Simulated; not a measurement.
# Structural relaxation of a frame of liquid ZrO2 from 3073 K (114 atoms)

How does a frame of liquid ZrO2 from 3073 K (114 atoms) relax, and what do bonds, charges and levels look like afterwards?

Program: an electronic-structure code. Level of theory: Kohn-Sham DFT, RPBE, PAW (set soft_2), plane waves. Results are calculated unless marked as measured.

## Step 1: The starting structure

The cell holds 114 atoms: 76 O and 38 Zr. Its edges and angles: a = 11.827 Å, b = 11.827 Å, c = 11.827 Å, α = 90.0°, β = 90.0°, γ = 90.0°. 114 atoms (76 O, 38 Zr) placed at random at 4.46 g/cm³, melted at 4500 K for 20 ps at fixed volume with the Morse and Coulomb pair potential with partial charges (Pedone, Malavasi, Menziani, Cormack and Segre, J. Phys. Chem. B 110, 11780 (2006)). Snapshot at the end of a hold of 20 ps at 3073 K and zero pressure.

Limits known from the start: The network of bonds at the start is that of the classical potential that made the cell. Only the Γ point is sampled, in a cell whose shortest periodic width is 12 Å.

## Step 2: Single point at the start

The forces at the start show how far the geometry lies from a minimum of this functional.

Input file input.yaml:

```yaml
crystal:
  lattice:
    - [11.82667, 0.0, 0.0]
    - [0.0, 11.82667, 0.0]
    - [0.0, 0.0, 11.82667]
  atoms:
    - { symbol: O, position: [0.65669, 0.71732, 0.31749] }
    - { symbol: O, position: [0.59834, 0.91215, 0.86089] }
    - { symbol: O, position: [0.15424, 0.29118, 0.00966] }
    - { symbol: O, position: [0.34399, 0.56905, 0.07427] }
    - { symbol: O, position: [0.20679, 0.19438, 0.61165] }
    - { symbol: O, position: [0.51607, 0.72699, 0.12406] }
    - { symbol: O, position: [0.72546, 0.31376, 0.85559] }
    - { symbol: O, position: [0.84815, 0.78864, 0.38826] }
    - { symbol: O, position: [0.98525, 0.72237, 0.97838] }
    - { symbol: O, position: [0.77752, 0.51637, 0.58369] }
    - { symbol: O, position: [0.57323, 0.58517, 0.74157] }
    - { symbol: O, position: [0.40218, 0.05889, 0.95573] }
    - { symbol: O, position: [0.63198, 0.08068, 0.01516] }
    - { symbol: O, position: [0.95525, 0.06929, 0.22906] }
    - { symbol: O, position: [0.06429, 0.02432, 0.67324] }
    - { symbol: O, position: [0.63432, 0.92379, 0.21548] }
    - { symbol: O, position: [0.72482, 0.78741, 0.0735] }
    - { symbol: O, position: [0.62054, 0.75571, 0.58615] }
    - { symbol: O, position: [0.4103, 0.29882, 0.05586] }
    - { symbol: O, position: [0.33047, 0.62603, 0.73635] }
    - { symbol: O, position: [0.06654, 0.39847, 0.63803] }
    - { symbol: O, position: [0.48056, 0.85101, 0.69825] }
    - { symbol: O, position: [0.50208, 0.94874, 0.38151] }
    - { symbol: O, position: [0.14209, 0.52996, 0.41576] }
    - { symbol: O, position: [0.97058, 0.27761, 0.21076] }
    - { symbol: O, position: [0.29276, 0.27399, 0.39517] }
    - { symbol: O, position: [0.17281, 0.11906, 0.19319] }
    - { symbol: O, position: [0.14128, 0.05121, 0.97248] }
    - { symbol: O, position: [0.06508, 0.22086, 0.79462] }
    - { symbol: O, position: [0.09536, 0.08144, 0.42125] }
    - { symbol: O, position: [0.55956, 0.43733, 0.22788] }
    - { symbol: O, position: [0.34899, 0.14603, 0.77925] }
    - { symbol: O, position: [0.65476, 0.03937, 0.48292] }
    - { symbol: O, position: [0.3235, 0.96337, 0.53633] }
    - { symbol: O, position: [0.58021, 0.70511, 0.91574] }
    - { symbol: O, position: [0.26646, 0.38508, 0.22269] }
    - { symbol: O, position: [0.25614, 0.46619, 0.8893] }
    - { symbol: O, position: [0.97313, 0.88022, 0.16729] }
    - { symbol: O, position: [0.6965, 0.9475, 0.66787] }
    - { symbol: O, position: [0.52261, 0.27445, 0.39742] }
    - { symbol: O, position: [0.95868, 0.45861, 0.35039] }
    - { symbol: O, position: [0.89088, 0.66447, 0.2446] }
    - { symbol: O, position: [0.44808, 0.14339, 0.23009] }
    - { symbol: O, position: [0.52645, 0.52936, 0.49667] }
    - { symbol: O, position: [0.32339, 0.43922, 0.59154] }
    - { symbol: O, position: [0.46467, 0.08978, 0.60099] }
    - { symbol: O, position: [0.89045, 0.29859, 0.69039] }
    - { symbol: O, position: [0.4263, 0.89489, 0.11446] }
    - { symbol: O, position: [0.9652, 0.62476, 0.51465] }
    - { symbol: O, position: [0.85751, 0.77216, 0.64504] }
    - { symbol: O, position: [0.30807, 0.73536, 0.26594] }
    - { symbol: O, position: [0.58588, 0.28088, 0.61332] }
    - { symbol: O, position: [0.32828, 0.71642, 0.91625] }
    - { symbol: O, position: [0.78359, 0.30927, 0.48027] }
    - { symbol: O, position: [0.7382, 0.18354, 0.31558] }
    - { symbol: O, position: [0.76105, 0.53452, 0.04867] }
    - { symbol: O, position: [0.25309, 0.73496, 0.56982] }
    - { symbol: O, position: [0.91331, 0.2736, 0.96746] }
    - { symbol: O, position: [0.42982, 0.3705, 0.7996] }
    - { symbol: O, position: [0.10569, 0.82881, 0.82109] }
    - { symbol: O, position: [0.82673, 0.09799, 0.7704] }
    - { symbol: O, position: [0.90112, 0.88173, 0.85926] }
    - { symbol: O, position: [0.53152, 0.47454, 0.94628] }
    - { symbol: O, position: [0.08258, 0.49361, 0.09839] }
    - { symbol: O, position: [0.75948, 0.6483, 0.78989] }
    - { symbol: O, position: [0.42668, 0.75344, 0.43825] }
    - { symbol: O, position: [0.02105, 0.29717, 0.4511] }
    - { symbol: O, position: [0.87776, 0.07985, 0.56388] }
    - { symbol: O, position: [0.89175, 0.05147, 0.0124] }
    - { symbol: O, position: [0.08643, 0.80742, 0.37196] }
    - { symbol: O, position: [0.8963, 0.52305, 0.88732] }
    - { symbol: O, position: [0.07302, 0.62802, 0.71016] }
    - { symbol: O, position: [0.27041, 0.99984, 0.31906] }
    - { symbol: O, position: [0.30062, 0.93598, 0.80245] }
    - { symbol: O, position: [0.17617, 0.90247, 0.08888] }
    - { symbol: O, position: [0.59078, 0.1331, 0.79623] }
    - { symbol: Zr, position: [0.81506, 0.83635, 0.22569] }
    - { symbol: Zr, position: [0.46549, 0.00178, 0.79981] }
    [... 30 atom lines left out ...]
    - { symbol: Zr, position: [0.64553, 0.77121, 0.75946] }
    - { symbol: Zr, position: [0.01946, 0.17339, 0.07065] }
    - { symbol: Zr, position: [0.30472, 0.04462, 0.10792] }
    - { symbol: Zr, position: [0.78103, 0.1714, 0.93831] }
    - { symbol: Zr, position: [0.26272, 0.10984, 0.46883] }
    - { symbol: Zr, position: [0.12688, 0.37847, 0.33827] }
kpoints:
  mp_grid: { grid: [1, 1, 1] }
hamiltonian:
  xc: rpbe
scf:
  occupations: { method: fermi_dirac, width: 0.265 }
output:
  forces: true
  stress: true
  populations: true
  dos:
    method: { smearing: { sigma: 0.15 } }
    de: 0.1
    projected: { site_lists: { O: [O], Zr: [Zr] } }
  eigenvalues: true
```

On the command line:

```
dft run input.yaml --threads 4 --pin off --max-ram 8192MiB --backend cpu --events-out ev --progress --plain --runs-dir out
```

Numbers of over 12 decimals in the logs are rounded to 6 here.

Log:

```text
band count auto-derived: 609 (N_el = 912.0; filled up to band 456; 570 by the electrons, moments and atoms)
Engine: dft, x86_64-unknown-linux-gnu
Pseudopotentials: kind: paw
Pseudopotential: O, paw, valence charge 6, recommended cutoff 420 eV (normal), O.paw
Pseudopotential: Zr, paw, valence charge 12, recommended cutoff 420 eV (normal), Zr.paw
[... 5 lines on functional and potentials left out ...]
Crystal: 114 atoms, lattice volume = 1654.198 Å³
Basis set: ecut = 420 eV, 32423 PW (Γ), exchange–correlation on 160×160×160 points (8 copies of the dense FFT grid, shifted against one another)
Bands: 609, of which v1, the nominal top of the filled ones, is band 456 counted from 1 (455 counted from 0)
Symmetry: 1 space group operations
Space group: P1 (ITA 1), of the structure as read, at distance tolerance 1.2e-4 Å
k-points: 1
[... 7 lines on functional and potentials left out ...]
Initial density: superposition of atomic densities (neutral atoms: chi_scale 0, normalization atom), corrected by the library's trained network
Initial wavefunctions: pseudopotential atomic-orbital guess
Functional: x = rpbe, c = pbe(β = 0.066725)
SCF iter   1: F=—  HF=-202645.331360 eV  |F-HF|=—  |Δ(HF+E_count)|=         —  Δρ=6.43e-3  dr2=7.25e-1  ethr=1.77e-3  ⟨swp⟩=5.0  Hψ=2171  notcnv=0
preconditioner: auto → Resta (q_TF=auto, 2.471 Å⁻¹)  ε∞=5.6  [insulator: Δε(μ)=1.674 eV  Ē_g=10.533 eV  σ=0.265 eV  W_gap=0.92  n_scr=436 (ndim 8)  ℏωp=22.5 eV  f_vac=0.092  D(μ)=2.52/eV (n_scr^D=0)  ε∞_Penn≈5.6]
SCF iter   2: F=—  HF=-202645.251140 eV  |F-HF|=—  |Δ(HF+E_count)|=   8.02e-2  Δρ=3.45e-3  dr2=1.29e-1  ethr=7.95e-5  ⟨swp⟩=2.0  Hψ=865  notcnv=0
preconditioner: auto → LDOS  [insulator: Δε(μ)=1.706 eV  Ē_g=10.486 eV  σ=0.265 eV  W_gap=0.92  n_scr=436 (ndim 8)  ℏωp=22.5 eV  f_vac=0.093  D(μ)=2.60/eV (n_scr^D=6)  ε∞_Penn≈5.6  β→1.0]
SCF iter   3: F=—  HF=-202645.293108 eV  |F-HF|=—  |Δ(HF+E_count)|=   4.20e-2  Δρ=2.60e-3  dr2=1.64e-1  ethr=1.41e-5  ⟨swp⟩=2.0  Hψ=1073  notcnv=0
SCF iter   4: F=—  HF=-202645.270979 eV  |F-HF|=—  |Δ(HF+E_count)|=   2.21e-2  Δρ=1.23e-3  dr2=4.41e-2  ethr=1.41e-5  ⟨swp⟩=2.0  Hψ=860  notcnv=0
SCF iter   5: F=—  HF=-202645.264547 eV  |F-HF|=—  |Δ(HF+E_count)|=   6.43e-3  Δρ=3.72e-4  dr2=2.58e-3  ethr=4.83e-6  ⟨swp⟩=2.0  Hψ=918  notcnv=0
SCF iter   6: F=—  HF=-202645.264576 eV  |F-HF|=—  |Δ(HF+E_count)|=   2.90e-5  Δρ=1.27e-4  dr2=2.37e-4  ethr=2.83e-7  ⟨swp⟩=2.0  Hψ=873  notcnv=0
SCF iter   7: F=—  HF=-202645.264722 eV  |F-HF|=—  |Δ(HF+E_count)|=   1.46e-4  Δρ=6.53e-5  dr2=6.44e-5  ethr=2.60e-8  ⟨swp⟩=2.0  Hψ=936  notcnv=0
SCF iter   8: F=—  HF=-202645.264642 eV  |F-HF|=—  |Δ(HF+E_count)|=   8.01e-5  Δρ=2.75e-5  dr2=9.48e-6  ethr=7.06e-9  ⟨swp⟩=2.0  Hψ=1105  notcnv=0
SCF iter   9: F=—  HF=-202645.264655 eV  |F-HF|=—  |Δ(HF+E_count)|=   1.25e-5  Δρ=1.30e-5  dr2=2.48e-6  ethr=1.04e-9  ⟨swp⟩=2.0  Hψ=1070  notcnv=0
SCF iter  10: F=—  HF=-202645.264657 eV  |F-HF|=—  |Δ(HF+E_count)|=   2.70e-6  Δρ=5.36e-6  dr2=3.73e-7  ethr=2.72e-10  ⟨swp⟩=2.0  Hψ=1070  notcnv=0
SCF iter  11: F=—  HF=-202645.264658 eV  |F-HF|=—  |Δ(HF+E_count)|=   6.82e-7  Δρ=2.76e-6  dr2=1.15e-7  ethr=1.10e-11  ⟨swp⟩=6.0  Hψ=1859  notcnv=0
SCF iter  12: F=-202645.264658 eV  HF=-202645.264658 eV  |F-HF|=1.50e-8  |Δ(HF+E_count)|=   1.63e-7  Δρ=1.37e-6  dr2=2.79e-8  ethr=1.10e-11  ⟨swp⟩=4.0  Hψ=1902  notcnv=0
SCF 1 converged in 12 iterations: F = -202645.264658 eV  dr2 = 2.79e-8
  greatest PAW one-centre occupation: 0.995 electrons in one spin orbital (limit 2), on the Zr atom at site 105 (counted from 0), in its partial waves of l = 0
SCF converged after 12 iterations
Free energy (F): -202645.264658 eV
Harris-Foulkes:  -202645.264658 eV  (|F-HF|=1.50e-8)
Internal energy: -202644.264843 eV  (E = F + TS)
E sigma→0 (E₀):  -202644.764751 eV
Entropy (-TS):   -0.999815 eV (-8.770 meV/atom)
Fermi energy:    9.432337 eV
--- Per-component energies (eV) ---
  E_band       = -6058.515601
  E_kinetic    = 25876.658391
  E_local      = -64961.893702  (includes V_loc(G=0)·N_el)
  E_nonlocal   = 6437.430179
  E_hartree    = 23311.095105
  E_xc         = -11803.919717
  E_vxc        = -14431.720478  (∫ρ·V_xc dr)
  E_paw        = -124544.442409  (= ΣΔE_a)
  E_vpaw       = -5601.359185  (= ΣTr[D̂ρ^β])
  E_aug_tail   = 0.183521  (compensation charges beyond the density's cutoff)
  E_ewald      = -56954.837873
  E_core_change = -4.538337  (= ΣΔE_core)
  E_smearing   = -0.999815  (= −TS)
  E_closure    = 0.000000  (closes the sum)
  Σ components = -202645.264658   (vs F -202645.264658, Δ=0.00e0)
--- Forces (eV/Å), atoms counted from 1 ---
  atom   1  O     -1.34000727     0.27319928     0.58214824
  atom   2  O      0.12115304    -0.23950529     1.10162480
  atom   3  O     -1.84887582    -1.23805913     0.55286667
  atom   4  O      1.97020641     0.84486390     0.34018016
  atom   5  O      1.75415644     0.03258919     0.13346042
  atom   6  O     -0.33310179    -0.92061675     0.66366147
  atom   7  O     -1.41967923     1.49927853     0.31646290
  atom   8  O      0.08875184     0.56235440     2.28838052
  atom   9  O     -0.64098628    -1.68743757     0.60786102
  atom  10  O     -0.00548324     0.54042526    -1.86673529
  atom  11  O     -2.07819548    -1.04061963    -0.83169677
  atom  12  O      0.78649172     0.27263230     1.01169931
  atom  13  O      1.79610262     1.17969043    -0.14250646
  atom  14  O     -1.34054391     1.51800875     1.54549077
[...]
atom 113  Zr     0.40394412    -1.19761413    -2.73533857
  atom 114  Zr     1.72029393    -0.38718559    -2.50394241
  max |Σ_I F_I| component: 1.62e-4 eV/Å
--- Stress (GPa, compression-positive) ---
       -7.772853      -1.020145       0.669551
       -1.020145      -7.030104       1.118711
        0.669551       1.118711      -3.840376
  P = ⅓ Tr σ = -6.2144 GPa (-62.144 kbar)
--- Band table (eV) ---
  k-point 0: bands = ["-41.4107", "-41.2930", "-41.2820", "-41.2436", [... 593 levels ...], "14.1666", "14.2171", "14.2508", "14.2847", "14.3140", "14.3597", "14.4124", "14.4540", "14.4685", "14.4856", "14.5091", "14.5255"]
--- Löwdin populations: 114 sites ---
  site symbol       q [e]
     0      O      6.7742
     1      O      6.6080
     2      O      6.7156
[...]
113     Zr     10.4460
  spilling = 0.004663 (of n_electrons = 912.000000)
```

Elapsed: 34 s, on 4 threads of Intel Xeon Platinum 8375C at 2.90GHz (Ice Lake), shared host; peak memory 2.8 GiB; 2.1 min of CPU time.

Read from the output:

* free energy: -202645.2647 eV
* free energy per atom: -1777.5900 eV/atom
* SCF cycles: 12
* pressure: -6.214 GPa
* r.m.s. force component: 1.409 eV/Å
* longest force: 6.415 eV/Å
* Fermi energy: 9.432 eV
* gap (highest filled to lowest empty level): 1.723 eV
* levels partly filled by over 2 per cent: 4
* spilling of the projection: 0.004663

The r.m.s. force component of 1.4 eV/Å and the pressure of -6.2 GPa set the starting point.

Neighbours are counted within 3.02 Å (O-Zr).

Length of the force by element and coordination:

| element | coordination | atoms | mean length of the force (eV/Å) | spread | least | most |
| --- | --- | --- | --- | --- | --- | --- |
| O | all | 76 | 1.89 | 0.794 | 0.483 | 4.64 |
| O | 2 | 5 | 1.67 | 0.692 | 0.483 | 2.37 |
| O | 3 | 41 | 1.77 | 0.698 | 0.705 | 3.76 |
| O | 4 | 28 | 2.12 | 0.897 | 0.987 | 4.64 |
| O | 5 | 2 | 1.86 | 0.647 | 1.22 | 2.51 |
| Zr | all | 38 | 2.82 | 1.21 | 1.06 | 6.42 |
| Zr | 5 | 1 | 3.71 | 0 | 3.71 | 3.71 |
| Zr | 6 | 16 | 2.47 | 1.06 | 1.06 | 5.37 |
| Zr | 7 | 14 | 3.15 | 1.34 | 1.86 | 6.42 |
| Zr | 8 | 7 | 2.85 | 1.09 | 1.17 | 4.63 |

(Continued in part 2 of 3.)

[Logs are printed without paths, hosts, clocks, repeated set-up lines and the standing remarks that a program may print on its own settings, such as how far it seeks lower states.]

[Hosts, paths, dates, database ids (printed as entryN), source tags and the programs' standing remarks are cut or masked in the printed files.]
